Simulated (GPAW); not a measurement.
An input for GPAW 26.7.0 (MgSe (F-43m)):

```python
import json
import numpy as np
from gpaw.mpi import world
from gpaw.response.g0w0 import G0W0

gw = G0W0('full.gpw',
    filename='gw',
    kpts=[0],
    bands=(6, 10),
    ecut=100,
    nbands=118,
    integrate_gamma='reciprocal',
    ppa=True)
gw.calculate()
res = {mode: {k: v for k, v in r.items() if k != 'sigma_eskwn'}
       for mode, r in gw.all_results.items()}

if world.rank == 0:
    with open('result.json', 'w') as f:
        json.dump(res, f, default=lambda x: x.tolist())
```

```sh
mpirun -n 4 gpaw python run.py
```

The stored states that it reads are on a 4×4×4 mesh. It takes space group F-43m (No. 216, cubic). Conventional cell: a = 5.938 Å, b = 5.938 Å, c = 5.938 Å, α = 90.00°, β = 90.00°, γ = 90.00°. Nearest to Mg lie 4 Se at 2.57 Å. Nearest to Se lie 4 Mg at 2.57 Å. Farther neighbours and most contacts between anions are not listed.

**Question.** How long will it take on 4 MPI ranks of Arm Neoverse V2, shared host, and how much memory?

It took 16 s; on shared hardware allow 7.9 s to 32 s. Peak host memory was 1.1 GiB.

The screening grows as filled bands × empty bands × pairs of k points, times the square of the screening basis for the matrix.

[Paths, hosts, dates, memory and timing lines, banners, echoed tables and standing remarks are left out of the program output.]

[Logs are printed without paths, hosts, clocks, repeated set-up lines and the standing remarks that a program may print on its own settings, such as how far it seeks lower states.]

[Runs of the session that timed out or met a known fault of the program may be left out.]

[Hosts, paths, dates, database ids (printed as entryN), source tags and the programs' standing remarks are cut or masked in the printed files.]
